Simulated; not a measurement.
# Sharvin conductance of ThIr2 (Fd-3m)

Aim: how many channels does ThIr2 (Fd-3m) offer at the Fermi level, and how does that depend on direction?

Calculated with an electronic-structure code; plane-wave DFT, LDA, PAW files; ballistic transport by layer matching (Landauer), zero bias, in the first sound run; inputs show where later runs differ.

Most raw output is cut from this account.

## 1. The starting structure

The structure is cubic, space group Fd-3m (No. 227). Conventional cell: a = 7.687 Å, b = 7.687 Å, c = 7.687 Å, α = 90.00°, β = 90.00°, γ = 90.00°. Nearest to Th lie 12 Ir at 3.19 Å and 4 Th at 3.33 Å. Nearest to Ir lie 6 Ir at 2.72 Å and 6 Th at 3.19 Å. Farther neighbours are not listed.

## 2. Ground state

A single point of the primitive cell comes first: the pressure and the density of states show where the cell and the Fermi level stand.

input.yaml reads:

```yaml
crystal:
  lattice:
    - [0.0, 3.8433472604, 3.8433472604]
    - [3.8433472604, 0.0, 3.8433472604]
    - [3.8433472604, 3.8433472604, 0.0]
  atoms:
    - { symbol: Th, position: [0.0, 0.0, 0.0] }
    - { symbol: Th, position: [0.25, 0.25, 0.25] }
    - { symbol: Ir, position: [0.625, 0.625, 0.125] }
    - { symbol: Ir, position: [0.625, 0.125, 0.625] }
    - { symbol: Ir, position: [0.625, 0.625, 0.625] }
    - { symbol: Ir, position: [0.125, 0.625, 0.625] }
hamiltonian:
  xc: lda
scf:
  occupations: { method: fermi_dirac, width: 0.1 }
kpoints:
  mp_grid: { grid: [9, 9, 9] }
output:
  dos: { projected: false, e_range: [-8, 6], de: 0.05 }
  forces: true
  stress: true
  write_potential: true
  write_density: true
  volumetric_format: npy
  elf: true
```

Started as:

```
$ dft run input.yaml --threads 8 --pin off --max-ram 15360MiB --backend cpu --events-out ev --progress --plain --runs-dir out
```

Wall time 5.2 s (8 threads of Arm Neoverse V2, shared host); peak memory 0.68 GiB.

This step gave:

- free energy: -72403.1118 eV
- energy at zero smearing: -72403.0223 eV
- Fermi energy: 21.21 eV
- pressure: -9.232 GPa

The density of states has structure finer than the step of the table below, so its rows give means over 0.2 eV, whole bins alone (the curve runs from -8 to 1.5 eV). Peaks (eV: height): -3.85: 13.3, -3.75: 14.0, -3.35: 11.7, -2.90: 12.1, -1.40: 15.2, -0.55: 13.0, 1.40: 16.4.

Cut short of the highest computed levels, where the bands run out. Density of states against energy, zero at the Fermi level; means over each step:

energy (eV), density of states (states/eV a cell) and a bar:
```
     -7.8        0.5 #
     -7.6        0.6 #
     -7.4        0.8 #
     -7.2        1.1 ##
     -7.0        1.5 ###
     -6.8        1.5 ###
     -6.6        1.4 ###
     -6.4        1.3 ###
     -6.2        0.4 #
     -6.0        2.1 ####
     -5.8        4.3 #########
     -5.6        4.9 ##########
     -5.4        4.2 #########
     -5.2        4.1 #########
     -5.0        5.0 ##########
     -4.8        7.1 ###############
     -4.6        5.8 ############
     -4.4        8.2 #################
     -4.2        7.8 #################
     -4.0       10.0 #####################
     -3.8       11.6 #########################
     -3.6        8.4 ##################
     -3.4        9.4 ####################
     -3.2        7.0 ###############
     -3.0        7.8 #################
     -2.8        9.2 ####################
     -2.6        7.8 #################
     -2.4        6.4 #############
     -2.2        6.8 ##############
     -2.0        7.3 ################
     -1.8        5.9 ############
     -1.6        6.9 ###############
     -1.4       12.4 ##########################
     -1.2       10.0 #####################
     -1.0        5.2 ###########
     -0.8        3.3 #######
     -0.6        8.9 ###################
     -0.4        4.0 ########
     -0.2        4.3 #########
      0.0        6.9 ###############
      0.2        4.9 ##########
      0.4        4.1 #########
      0.6        3.3 #######
      0.8        4.2 #########
      1.0        0.1 
      1.2        4.3 #########
      1.4       14.1 ##############################
```

Valence density in the ac plane of a cell with a along [110], b along [-110] and c along [001] of the cube at fractional y = 0.000, with atoms of Th and Ir within 0.2 Å of it. It is the smooth field of the valence electrons, not physical close to the nuclei.

Ten steps, logarithmic in the rise over the least value, from '_' (0.2 e/Å³) to '@' (8.9 e/Å³), each cell a mean:
```
::::::::::::........::::::::::::::::::::::::......::::::::::::
::::........::::::::........::::::::........::::::........::::
--::......::==++++==::......::--::::..__..--==++==--..__..::::
::::..__::==++++++++==::__..::::::......--++++++++++--......::
....____--++++====++++::____........__..==++++==++++==..__....
..______--++++====++++::______..______..==**++==++**==..______
::..____::==++++++++==::____..::....____--++**++**++--____....
====::____::==++++==::____::======--..__..--++++++--..__..--==
++++==::____..::::..____::==++++++++--..__..::::::..__..--++++
==++++--______....______--++++==++**==::______..______::==**++
==++++--..__........__..--++++====**++::____......____::++**==
++++++--......::::......--++++++++++==..__..::::::..__..==++++
++++--..__..::::::::..__..--++++++==::......::::::......::==++
--::........::::::::........::----::......::::::::::......::--
......::::::::::::::::::::..........::::::::::::::::::::::....
..::--==++==::::::::==++==--::....--==++==--::::::--==++==--..
::--**%%%%##==::::==##%%%%**--::::++##%%%%++--::--**%%%%##++::
--++%%@@@@%%**----**%%@@@@%%++----##@@@@@@##==--==##@@@@@@**--
--++%%@@@@@@**----**@@@@@@%%++--==##@@@@@@%%==--==%%@@@@@@##--
::==##%%@@##++::::++##@@%%##==::--++%%@@%%**--::--**%%@@%%++--
::--==****++--....--++****==::::::--++**++==::..::==++**++--::
```
Columns run along a (10.9 Å), rows up along c (7.7 Å), edges of the conventional cell, whose origin can differ from the input's. Atoms in or near the plane, at fractional coordinates: Th at (0.00, 0.50), Th at (0.50, 0.50), Th at (0.25, 0.75), Th at (0.75, 0.75), Ir at (0.38, 0.12), Ir at (0.87, 0.12), Ir at (0.13, 0.13), Ir at (0.62, 0.13).

ELF in the ac plane of a cell with a along [110], b along [-110] and c along [001] of the cube at fractional y = 0.000, with atoms of Th and Ir within 0.2 Å of it. It is the smooth field of the valence electrons, not physical close to the nuclei.

Values, 11 rows by 16 columns, each cell a mean:
```
0.32 0.31 0.29 0.27 0.27 0.28 0.30 0.32 0.32 0.31 0.29 0.27 0.27 0.28 0.30 0.32
0.35 0.29 0.27 0.63 0.64 0.37 0.26 0.34 0.35 0.29 0.27 0.63 0.64 0.37 0.26 0.34
0.32 0.25 0.51 0.42 0.24 0.64 0.23 0.32 0.32 0.25 0.51 0.42 0.24 0.64 0.23 0.32
0.34 0.17 0.39 0.67 0.64 0.53 0.14 0.30 0.34 0.17 0.39 0.67 0.64 0.53 0.14 0.30
0.63 0.53 0.15 0.31 0.34 0.16 0.38 0.70 0.63 0.53 0.15 0.31 0.34 0.16 0.38 0.70
0.24 0.64 0.23 0.32 0.32 0.25 0.51 0.41 0.24 0.64 0.23 0.32 0.32 0.25 0.51 0.41
0.66 0.37 0.26 0.34 0.35 0.29 0.28 0.63 0.66 0.37 0.26 0.34 0.35 0.29 0.28 0.63
0.27 0.28 0.30 0.32 0.32 0.30 0.29 0.27 0.27 0.28 0.30 0.32 0.32 0.30 0.29 0.27
0.32 0.48 0.49 0.30 0.29 0.44 0.52 0.34 0.32 0.48 0.49 0.30 0.29 0.44 0.52 0.34
0.33 0.59 0.57 0.38 0.33 0.59 0.57 0.38 0.33 0.59 0.57 0.38 0.33 0.59 0.57 0.38
0.29 0.45 0.52 0.33 0.32 0.49 0.50 0.30 0.29 0.45 0.52 0.33 0.32 0.49 0.50 0.30
```
Columns run along a (10.9 Å), rows up along c (7.7 Å), edges of the conventional cell, whose origin can differ from the input's. Atoms in or near the plane, at fractional coordinates: Th at (0.00, 0.50), Th at (0.50, 0.50), Th at (0.25, 0.75), Th at (0.75, 0.75), Ir at (0.38, 0.12), Ir at (0.87, 0.12), Ir at (0.13, 0.13), Ir at (0.62, 0.13).

Electrostatic potential energy in the ac plane of a cell with a along [110], b along [-110] and c along [001] of the cube at fractional y = 0.000, with atoms of Th and Ir within 0.2 Å of it. With pseudopotentials it is smooth inside the atoms' cores, unlike the true potential.

Ten even steps from '0' (-66 eV) to '9' (23 eV), each cell a mean:
```
9999999999999999999999999999999
9999999889999999999999989999999
9999987667899999999998656899999
9999973113799999999985212589999
9999851001589999999973000379999
9999851001589999999973000379999
9999873113789999999985212589999
6789987557899876789987656789987
2478999889998642258999888999852
0048999999998400026899999998620
0048999999998400016899999998610
0258999999998510037999999999730
4589999999999754578999999999875
8899999999999988899999999999998
9999999999999999999999999999999
9998889999888999998889999988899
9864358998534689975347999743579
9731136996311479952124898421259
9731126996201379852014898410258
9853347997433589974236999632479
9987689999867899997678999876799
```
Columns run along a (10.9 Å; values clipped at the 3rd and 97th percentile), rows up along c (7.7 Å), edges of the conventional cell, whose origin can differ from the input's. Atoms in or near the plane, at fractional coordinates: Th at (0.00, 0.50), Th at (0.50, 0.50), Th at (0.25, 0.75), Th at (0.75, 0.75), Ir at (0.38, 0.12), Ir at (0.87, 0.12), Ir at (0.13, 0.13), Ir at (0.62, 0.13).

The pressure of -9.2 GPa shows that this functional would shrink the cell, by an amount that the stiffness sets; the lattice is kept as given.

## 3. Current along the normal of (100)

The cell is set up so that its first two vectors span the (100) plane. A perfect crystal passes every channel, so the count of right-moving states at the Fermi level is the result. The mesh across the current, 14×14, is finer than the density's, because channels open and close sharply across the zone. Energies from -0.27 to 0.27 eV in steps of 0.036 eV cover the slope of the Fermi function at 300 K, so the program can form a conductance.

System of this step: ThIr2. The structure is cubic, space group Fd-3m (No. 227). The conventional cell has a = 7.687 Å, b = 7.687 Å, c = 7.687 Å, α = 90.00°, β = 90.00°, γ = 90.00°. Th has 12 Ir at 3.19 Å and 4 Th at 3.33 Å nearest. Nearest to Ir lie 6 Ir at 2.72 Å and 6 Th at 3.19 Å. built on the (1 0 0) plane. Farther neighbours are not listed.

input.yaml reads:

```yaml
crystal:
  lattice:
    - [5.4353138206, 0.0, 0.0]
    - [0.0, 5.4353138206, 0.0]
    - [0.0, 0.0, 7.6866945208]
  atoms:
    - { symbol: Th, position: [0.0, 0.0, 0.0] }
    - { symbol: Ir, position: [0.25, 0.5, 0.125] }
    - { symbol: Ir, position: [0.75, 0.5, 0.125] }
    - { symbol: Th, position: [0.5, 0.0, 0.25] }
    - { symbol: Ir, position: [0.0, 0.25, 0.375] }
    - { symbol: Ir, position: [0.0, 0.75, 0.375] }
    - { symbol: Th, position: [0.5, 0.5, 0.5] }
    - { symbol: Ir, position: [0.25, 0.0, 0.625] }
    - { symbol: Ir, position: [0.75, 0.0, 0.625] }
    - { symbol: Th, position: [0.0, 0.5, 0.75] }
    - { symbol: Ir, position: [0.5, 0.25, 0.875] }
    - { symbol: Ir, position: [0.5, 0.75, 0.875] }
hamiltonian:
  xc: lda
scf:
  occupations: { method: fermi_dirac, width: 0.1 }
kpoints:
  mp_grid: { grid: [7, 7, 5] }
output:
  transmission:
    leads: [[0, 0]]
    kmesh: [14, 14]
    e_range: [-0.27, 0.27]
    de: 0.036
```

Wall time 26 min (8 threads); peak memory 2.7 GiB.

Numbers from this step:

| Quantity | Value |
| --- | --- |
| free energy | -144806.2237 eV |
| energy at zero smearing | -144806.0449 eV |
| cell area | 29.54 Å² |
| ballistic conductance of the lead | 6.98e14 S/m² |
| estimated errors of the lead's conductance | 0, 9.7, 1.1 % (band edges, k-mesh, distance from neutral) |
| lead conductance per cell | 2.663 G₀ |

Per spin. The open channels, zone mean, lead by energy, zero at the Fermi level:

```
energy (eV)  open channels, zone mean, lead
     -0.270                            1.83
     -0.234                            1.83
     -0.198                            1.91
     -0.162                            1.99
     -0.126                            2.17
     -0.090                            2.38
     -0.054                            2.56
     -0.018                            2.52
      0.018                            2.58
      0.054                            3.03
      0.090                            2.56
      0.126                            2.64
      0.162                            2.32
      0.198                            2.28
      0.234                            2.30
      0.270                            2.13
```

Open channels over k1 and k2. At -0.0180 eV from the Fermi level (the log's summary may quote the solved energy on the other side of it).

Ten even steps from '_' (0.00) to '@' (6.00):
```
__....++++....%%....++++....
__..++++++++......++++++++..
--++++++++++++++++++++++++++
--++++++++**++++++**++++++++
__..++++****--**--****++++..
--....++++--**@@**--++++....
**%%..++++**@@@@@@**++++..%%
--....++++--**@@**--++++....
__..++++****--**--****++++..
--++++++++**++++++**++++++++
--++++++++++++++++++++++++++
__..++++++++......++++++++..
__....++++....%%....++++....
______----__--**--__----____
```
Columns: k1 (b1) from -0.5 to 0.429; rows upwards: k2 (b2) from -0.5 to 0.429.

K parallel (0, 0); listed up to 1.5 Å⁻¹. Table of Im kz of the slowest decaying states by energy, zero at the Fermi level:

```
energy (eV)  decay 1 (Å⁻¹)  decay 2 (Å⁻¹)  decay 3 (Å⁻¹)  decay 4 (Å⁻¹)
     -0.270          0.124          0.270          0.343          0.486
     -0.234          0.144          0.271          0.348          0.491
     -0.198          0.161          0.272          0.353          0.496
     -0.162          0.175          0.272          0.358          0.501
     -0.126          0.188          0.273          0.362          0.505
     -0.090          0.199          0.274          0.366          0.508
     -0.054          0.209          0.274          0.369          0.512
     -0.018          0.218          0.275          0.372          0.514
      0.018          0.226          0.275          0.375          0.517
      0.054          0.234          0.275          0.377          0.519
      0.090          0.240          0.274          0.379          0.521
      0.126          0.247          0.274          0.381          0.523
      0.162          0.252          0.273          0.382          0.524
      0.198          0.258          0.273          0.383          0.525
      0.234          0.262          0.271          0.384          0.525
      0.270          0.266          0.270          0.384          0.526
```

The program's largest error estimate for it is 9.7 %, from the k-mesh.

By hand: G/A = G0 N/A = 7.748×10⁻⁵ S × 2.663 / 29.54×10⁻²⁰ m² = 0.698×10¹⁵ S/m², with N the thermal mean of the channels per spin.

## 4. Current along the normal of (111)

The cell is set up so that its first two vectors span the (111) plane. A perfect crystal passes every channel, so the count of right-moving states at the Fermi level is the result.

System of this step: ThIr2. Symmetry: Fd-3m, No. 227, cubic system. Conventional cell: a = 7.687 Å, b = 7.687 Å, c = 7.687 Å, α = 90.00°, β = 90.00°, γ = 90.00°. Th has 12 Ir at 3.19 Å and 4 Th at 3.33 Å nearest. Nearest to Ir lie 6 Ir at 2.72 Å and 6 Th at 3.19 Å. built on the (1 1 1) plane. Farther neighbours are not listed.

input.yaml reads:

```yaml
crystal:
  lattice:
    - [5.4353138206, 0.0, 0.0]
    - [-2.7176569103, 4.7071198462, 0.0]
    - [2.7176569103, -1.5690399487, 4.4379151508]
  atoms:
    - { symbol: Th, position: [0.0, 0.0, 0.0] }
    - { symbol: Ir, position: [0.375, 0.125, 0.375] }
    - { symbol: Ir, position: [0.375, 0.625, 0.375] }
    - { symbol: Ir, position: [0.875, 0.625, 0.375] }
    - { symbol: Th, position: [0.75, 0.25, 0.75] }
    - { symbol: Ir, position: [0.375, 0.625, 0.875] }
hamiltonian:
  xc: lda
scf:
  occupations: { method: fermi_dirac, width: 0.1 }
kpoints:
  mp_grid: { grid: [9, 9, 9] }
output:
  transmission:
    leads: [[0, 0]]
    kmesh: [16, 16]
    e_range: [-0.27, 0.27]
    de: 0.036
```

Elapsed: 9.5 min, on 8 threads; peak memory 1.3 GiB; 28 min of CPU time.

This step gave:

* free energy: -72403.1118 eV
* energy at zero smearing: -72403.0223 eV
* cell area: 25.58 Å²
* ballistic conductance of the lead: 7.10e14 S/m²
* estimated errors of the lead's conductance: 0.1, 4.9, 1.2 % (band edges, k-mesh, distance from neutral)
* lead conductance per cell: 2.343 G₀

Per spin. The open channels, zone mean, lead by energy, zero at the Fermi level:

```
energy (eV)  open channels, zone mean, lead
     -0.270                            1.49
     -0.234                            1.45
     -0.198                            1.57
     -0.162                            1.69
     -0.126                            1.88
     -0.090                            1.95
     -0.054                            2.16
     -0.018                            2.32
      0.018                            2.44
      0.054                            2.51
      0.090                            2.56
      0.126                            2.31
      0.162                            2.15
      0.198                            1.96
      0.234                            1.77
      0.270                            1.73
```

Open channels over k1 and k2. At -0.0180 eV from the Fermi level (the log's summary may quote the solved energy on the other side of it).

Values, 16 rows by 16 columns:
```
2.00 5.00 2.00 2.00 2.00 2.00 2.00 2.00 5.00 2.00 1.00 1.00 1.00 1.00 1.00 1.00
1.00 2.00 2.00 2.00 2.00 4.00 2.00 2.00 2.00 2.00 1.00 1.00 1.00 1.00 1.00 1.00
1.00 2.00 2.00 2.00 2.00 4.00 4.00 2.00 2.00 2.00 2.00 1.00 1.00 1.00 1.00 1.00
1.00 2.00 2.00 2.00 2.00 2.00 2.00 2.00 2.00 2.00 2.00 2.00 1.00 1.00 1.00 1.00
1.00 2.00 4.00 4.00 2.00 4.00 4.00 4.00 4.00 2.00 4.00 4.00 2.00 1.00 1.00 1.00
1.00 2.00 2.00 4.00 2.00 4.00 5.00 4.00 5.00 4.00 2.00 4.00 2.00 2.00 1.00 1.00
2.00 2.00 2.00 2.00 2.00 4.00 4.00 6.00 6.00 4.00 4.00 2.00 2.00 2.00 2.00 2.00
3.00 5.00 2.00 2.00 2.00 4.00 5.00 6.00 9.00 6.00 5.00 4.00 2.00 2.00 2.00 5.00
2.00 2.00 2.00 2.00 2.00 2.00 4.00 4.00 6.00 6.00 4.00 4.00 2.00 2.00 2.00 2.00
1.00 1.00 1.00 2.00 2.00 4.00 2.00 4.00 5.00 4.00 5.00 4.00 2.00 4.00 2.00 2.00
1.00 1.00 1.00 1.00 2.00 4.00 4.00 2.00 4.00 4.00 4.00 4.00 2.00 4.00 4.00 2.00
1.00 1.00 1.00 1.00 1.00 2.00 2.00 2.00 2.00 2.00 2.00 2.00 2.00 2.00 2.00 2.00
1.00 1.00 1.00 1.00 1.00 1.00 2.00 2.00 2.00 2.00 4.00 4.00 2.00 2.00 2.00 2.00
1.00 1.00 1.00 1.00 1.00 1.00 1.00 2.00 2.00 2.00 2.00 4.00 2.00 2.00 2.00 2.00
2.00 1.00 1.00 1.00 1.00 1.00 1.00 2.00 5.00 2.00 2.00 2.00 2.00 2.00 2.00 5.00
3.00 2.00 1.00 1.00 1.00 1.00 1.00 2.00 3.00 2.00 1.00 1.00 1.00 1.00 1.00 2.00
```
Columns: k1 (b1) from -0.5 to 0.438; rows upwards: k2 (b2) from -0.5 to 0.438.

K parallel (0, 0); listed up to 1.5 Å⁻¹. Table of Im kz of the slowest decaying states by energy, zero at the Fermi level:

```
energy (eV)  decay 1 (Å⁻¹)  decay 2 (Å⁻¹)  decay 3 (Å⁻¹)  decay 4 (Å⁻¹)
     -0.270         0.0746         0.0855          0.109          0.302
     -0.234         0.0256         0.0820          0.105          0.307
     -0.198         0.0769         0.0983          0.312          0.410
     -0.162         0.0698         0.0874          0.316          0.412
     -0.126         0.0600         0.0704          0.319          0.415
     -0.090         0.0396         0.0452          0.323          0.417
     -0.054         0.0130          0.326          0.418          0.494
     -0.018          0.329          0.420          0.497          0.775
      0.018          0.332          0.421          0.500          0.777
      0.054          0.334          0.421          0.502          0.778
      0.090        0.00862          0.337          0.422          0.505
      0.126         0.0431         0.0689          0.339          0.422
      0.162         0.0755         0.0949          0.340          0.422
      0.198         0.0958          0.114          0.342          0.422
      0.234          0.111          0.128          0.343          0.421
      0.270          0.123          0.141          0.344          0.420
```

The ballistic conductance of the lead is 7.1e14 S/m², 1.6 % over the 7.0e14 S/m² of the last finished run, within the error estimates, leads' steps apart, of 9.7 and 4.9 %.

[end of part 1 of 2]

[Logs are printed without paths, hosts, clocks, repeated set-up lines and the standing remarks that a program may print on its own settings, such as how far it seeks lower states.]

[Hosts, paths, dates, database ids (printed as entryN), source tags and the programs' standing remarks are cut or masked in the printed files.]
